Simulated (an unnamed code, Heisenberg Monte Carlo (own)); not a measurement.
# From J_ij to an ordering temperature, by hand: TiCl3

Task: from a short table of exchange couplings for TiCl3, derive the molecular field and what follows from it.

Method: PBEsol with U = 3 eV on Ti d; plane-wave spin-polarised DFT, collinear, default PAW files, exchange couplings from one run's states, in the unnamed code.

In doubt: couplings from runs with rigid moments are approximate, which bears on exchange couplings and what follows from them; warnings of the run leave room for a lower electronic state (unnamed code), so energies may not be the lowest and differences between runs may mislead.

## 1. Starting point

Symmetry: P-31m, No. 162, trigonal system. Conventional cell: a = 6.138 Å, b = 6.138 Å, c = 6.350 Å, α = 90.00°, β = 90.00°, γ = 120.00°. Nearest to Ti lie 6 Cl at 2.43 Å. Nearest to Cl lie 2 Ti at 2.43 Å. Farther neighbours and most contacts between anions are not listed.

## 2. What the run gave

input.yaml reads:

```yaml
crystal:
  lattice:
    - [6.1384767305, 0.0, 0.0]
    - [-3.0692383652, 5.3160767891, 0.0]
    - [0.0, 0.0, 12.700076]
  atoms:
    - { symbol: Ti, position: [0.66666667, 0.33333333, 0.0], spin: 0.8 }
    - { symbol: Ti, position: [0.66666667, 0.33333333, 0.5], spin: -0.8 }
    - { symbol: Ti, position: [0.33333333, 0.66666667, 0.0], spin: 0.8 }
    - { symbol: Ti, position: [0.33333333, 0.66666667, 0.5], spin: -0.8 }
    - { symbol: Cl, position: [0.64304, 0.64304, 0.3890355] }
    - { symbol: Cl, position: [0.64304, 0.64304, 0.8890355] }
    - { symbol: Cl, position: [0.35696, 0.35696, 0.1109645] }
    - { symbol: Cl, position: [0.35696, 0.35696, 0.6109645] }
    - { symbol: Cl, position: [0.0, 0.35696, 0.3890355] }
    - { symbol: Cl, position: [0.0, 0.35696, 0.8890355] }
    - { symbol: Cl, position: [0.35696, 0.0, 0.3890355] }
    - { symbol: Cl, position: [0.35696, 0.0, 0.8890355] }
    - { symbol: Cl, position: [0.64304, 0.0, 0.1109645] }
    - { symbol: Cl, position: [0.64304, 0.0, 0.6109645] }
    - { symbol: Cl, position: [0.0, 0.64304, 0.1109645] }
    - { symbol: Cl, position: [0.0, 0.64304, 0.6109645] }
magnetization:
  spin_polarized: true
kpoints:
  mp_grid: { grid: [6, 6, 2] }
  band_path:
    path:
      - [0.0, 0.0, 0.0]
      - [0.5, 0.0, 0.0]
      - [0.3333333333, 0.3333333333, 0.0]
      - [0.0, 0.0, 0.0]
      - [0.0, 0.0, 0.5]
      - [0.5, 0.0, 0.5]
      - [0.3333333333, 0.3333333333, 0.5]
    npoints: 11
hamiltonian:
  xc: pbesol
  hubbard:
    sites: [{ species: Ti, l: d, u_eff: 3.0, starting_ns: occupation_matrices }]
    projectors: ortho-atomic
scf:
  occupations: { method: fermi_dirac, width: 0.1 }
  lower_state_search: "off"
output:
  write_bands: true
  eigenstates:
    nscf_kmesh: { grid: [6, 6, 3] }
    top_band: c132
    exchange_couplings: { magnetic: [{ species: Ti }], moments: rigid }
checkpoint:
  read: ground.run
```

The run is started by

```console
dft run input.yaml --threads 4 --pin off --max-ram 8192MiB --backend cpu --events-out ev --progress --plain --runs-dir out
```

Numbers of over 12 decimals in the logs are rounded to 6 here.

Output:

```text
[...]
k-point 0 ↑: bands = [... 62 lower, 1.6609, 1.6609, 2.5981, 2.9730, 5.1579, 5.1579, 5.2567, 5.2567, ... 14 higher]
  k-point 1 ↑: bands = [... 62 lower, 1.6536, 1.6536, 2.5981, 2.9887, 5.1582, 5.1582, 5.2586, 5.2586, ... 14 higher]
  k-point 2 ↑: bands = [... 62 lower, 1.5883, 1.6001, 2.6801, 3.0178, 5.1593, 5.1706, 5.2287, 5.2374, ... 14 higher]
  k-point 13 ↓: bands = [... 62 lower, 1.4780, 1.4780, 2.9627, 2.9627, 5.1171, 5.1295, 5.1586, 5.1586, ... 14 higher]
Occupation matrices written to <dir>
[key lines of the parts left out:]
SCF converged after 10 iterations
Magnetization: -0.0000 μB (66.0000 up, 66.0000 down)
Free energy (F): -22642.827315 eV
Fermi energy:    4.030784 eV
```

It took 2.4 min on 4 threads of Arm Neoverse V1, shared host; peak memory 3.3 GiB.

This run about the antiferromagnetic state, at rigid moments, gave the couplings below. The convention is E = −Σ J_ij e_i·e_j over ordered pairs of unit vectors, so every pair counts twice and J > 0 favours parallel moments. The Ti atoms that carry the moments see the same couplings, so one of them stands for all; s is +1 for neighbours whose moment is parallel in this state and −1 for opposed ones.

```csv
distance (Å),neighbours z,s,J (meV)
3.54,3,+1,0.962
6.14,6,+1,0.0295
```

Shells beyond 6.14 Å are left out: from this cut on the running sum stays, over the next shells, within 2.5 % of the sum out to 10.6 Å, so closeness to the program's value is partly built in; the exercise shows the formula.

## 3. The molecular field

Replace the neighbours of one spin by their thermal mean, ⟨e_j⟩ = s_j m ẑ. Since each pair enters the energy twice, the spin feels E = −h e_z with h = 2 J₀ m and J₀ = Σ z s J. A classical unit vector in this field has m = L(h/k_BT), and the Langevin function starts as L(x) ≈ x/3. A solution with m ≠ 0 first appears where 2 J₀/(3 k_BT) = 1.

| distance (Å) | z × s × J | term (meV) | running J₀ (meV) | 2 J₀/3k_B (K) |
| --- | --- | --- | --- | --- |
| 3.54 | 3 × (+1) × (0.962) | 2.89 | 2.89 | 22.3 |
| 6.14 | 6 × (+1) × (0.0295) | 0.177 | 3.06 | 23.7 |

With k_B = 0.08617 meV/K: T = 2 × 3.063 / (3 × 0.08617) = 23.7 K. The program, summing all shells, gives 24.1 K.

## 4. A check against total energies

The energy of a collinear order is −Σ z s J a spin, with the signs s of that order. Summed by program over every pair out to 10.6 Å, against the free energies of self-consistent runs at a smearing of 0.1 eV (meV a magnetic atom, above «antiferro q=(0,0,1/2) +−+−»; q in fractions of the reciprocal vectors of the smallest cell):

| typed order | from the couplings | self-consistent | largest moment (μB) |
| --- | --- | --- | --- |
| ferro ++ | 0.101 | 0.0928 | 0.82 |
| antiferro q=(0,1/2,1/2) +−+− | 2.15 | 2.17 | 0.82 |
| antiferro q=(0,1/2,0) +−−+ | 4.23 | 4.24 | 0.81 |
| antiferro +− | 5.94 | 5.75 | 0.81 |

## 5. What came out

```yaml
j0_from_the_table: 3.06 meV
mean_field_temperature_by_hand: 23.7 K
mean_field_temperature_of_the_program: 24.1 K
```

The table gives J₀ = 3.06 meV and a mean-field temperature of 23.7 K, 1.8 % from the program's value. Summed by distance, the neighbours at 3.54 Å support the order most, with 2.89 meV. The couplings miss the energies of the other orders by up to 9 %; leaving out the last 1 Å of pairs moves the sums by under 0.01 meV. Fluctuations lower the estimate: 9.96 K by Tyablikov and 12.5 K by Monte Carlo (own code), smoothed heat-capacity peak, against 24.1 K in mean field.

Caveats: In sibling runs with other settings (the Hubbard U; 5 of 5 at rigid moments) the mean-field temperature, where this order stays the lowest by its couplings, runs from 15.0 to 38.5 K; it is not, or not firmly, in 2 (U = 0 and U = 1.2 eV on Ti d). This exercise is set only for crystals whose listed pairs give the program's mean-field value within 4 %, so that agreement is no test of the method. Temperatures are for classical spins of fixed length. Couplings at rigid moments can miss size and sign. The cell is a computed entry of a database, at its computed volume; whether it is the phase that this substance takes at low temperature was not checked, so the results belong to this structure alone. The program's own search for lower states was off in the run that this rests on.

[Logs and program files are shortened in this print: banners, set-up blocks, solver, clock and traceback lines can be left out without a mark of their own.]

[Logs are printed without paths, hosts, clocks, repeated set-up lines and the standing remarks that a program may print on its own settings, such as how far it seeks lower states.]

[Hosts, paths, dates, database ids (printed as entryN), source tags and the programs' standing remarks are cut or masked in the printed files.]

[Where a cell is said to come from a database of computed structures, the database is the Materials Project.]
